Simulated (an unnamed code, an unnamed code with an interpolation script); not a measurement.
Rows from a G0W0 calculation on CaSnO3 (R-3) (unnamed code; G0W0 on LDA, plane waves, PAW; PAW set soft_1; 4×4×4 mesh, 554 empty bands, screening to 150 eV, PAW set soft_1 files), in eV. Spin-orbit coupling is left out.

```
row                      k  band   start       Σx  Σc at the solution      Vxc
  A                      Γ    c2  13.536  -13.444              -4.463  -19.478
  B                      Γ    c1  10.357  -12.314              -3.409  -16.770
  C  (0.000, 0.250, 0.250)    c2  13.338  -12.845              -4.462  -18.916
  D  (0.000, 0.250, 0.250)    c1  11.374  -13.582              -3.565  -18.384
  E                      Γ    v1   6.976  -25.779               4.351  -20.689
  F  (0.000, 0.250, 0.250)    v1   7.248  -26.175               4.430  -20.994
```

Question: Work out each quasiparticle level and how far it moved.

The quasiparticle equation reads E = start + Σx + Σc(E) − Vxc.

```
row  E (eV)  shift (eV)
  A  15.105      +1.570
  B  11.404      +1.047
  C  14.947      +1.610
  D  12.612      +1.238
  E   6.237      −0.739
  F   6.497      −0.751
```

The gap over the computed points goes from 3.11 eV to 4.91 eV.

Limits: not at the basis limit; no spin-orbit coupling.

Measured cost: 2.6 min on 1 × NVIDIA H100 80GB HBM3 (shared by up to 6 runs) with 3 threads of AMD EPYC 7R13 (Zen 3), shared host (unnamed code, G0W0, LDA, CaSnO3, 10 atoms, k-mesh 4×4×4, cutoff 420 eV, 554 empty bands, screening cutoff 150 eV, contour deformation).

[Paths, hosts, dates, memory and timing lines, banners, echoed tables and standing remarks are left out of the program output.]

[Logs are printed without paths, hosts, clocks, repeated set-up lines and the standing remarks that a program may print on its own settings, such as how far it seeks lower states.]

[Runs of the session that timed out or met a known fault of the program may be left out.]

[Hosts, paths, dates, database ids (printed as entryN), source tags and the programs' standing remarks are cut or masked in the printed files.]
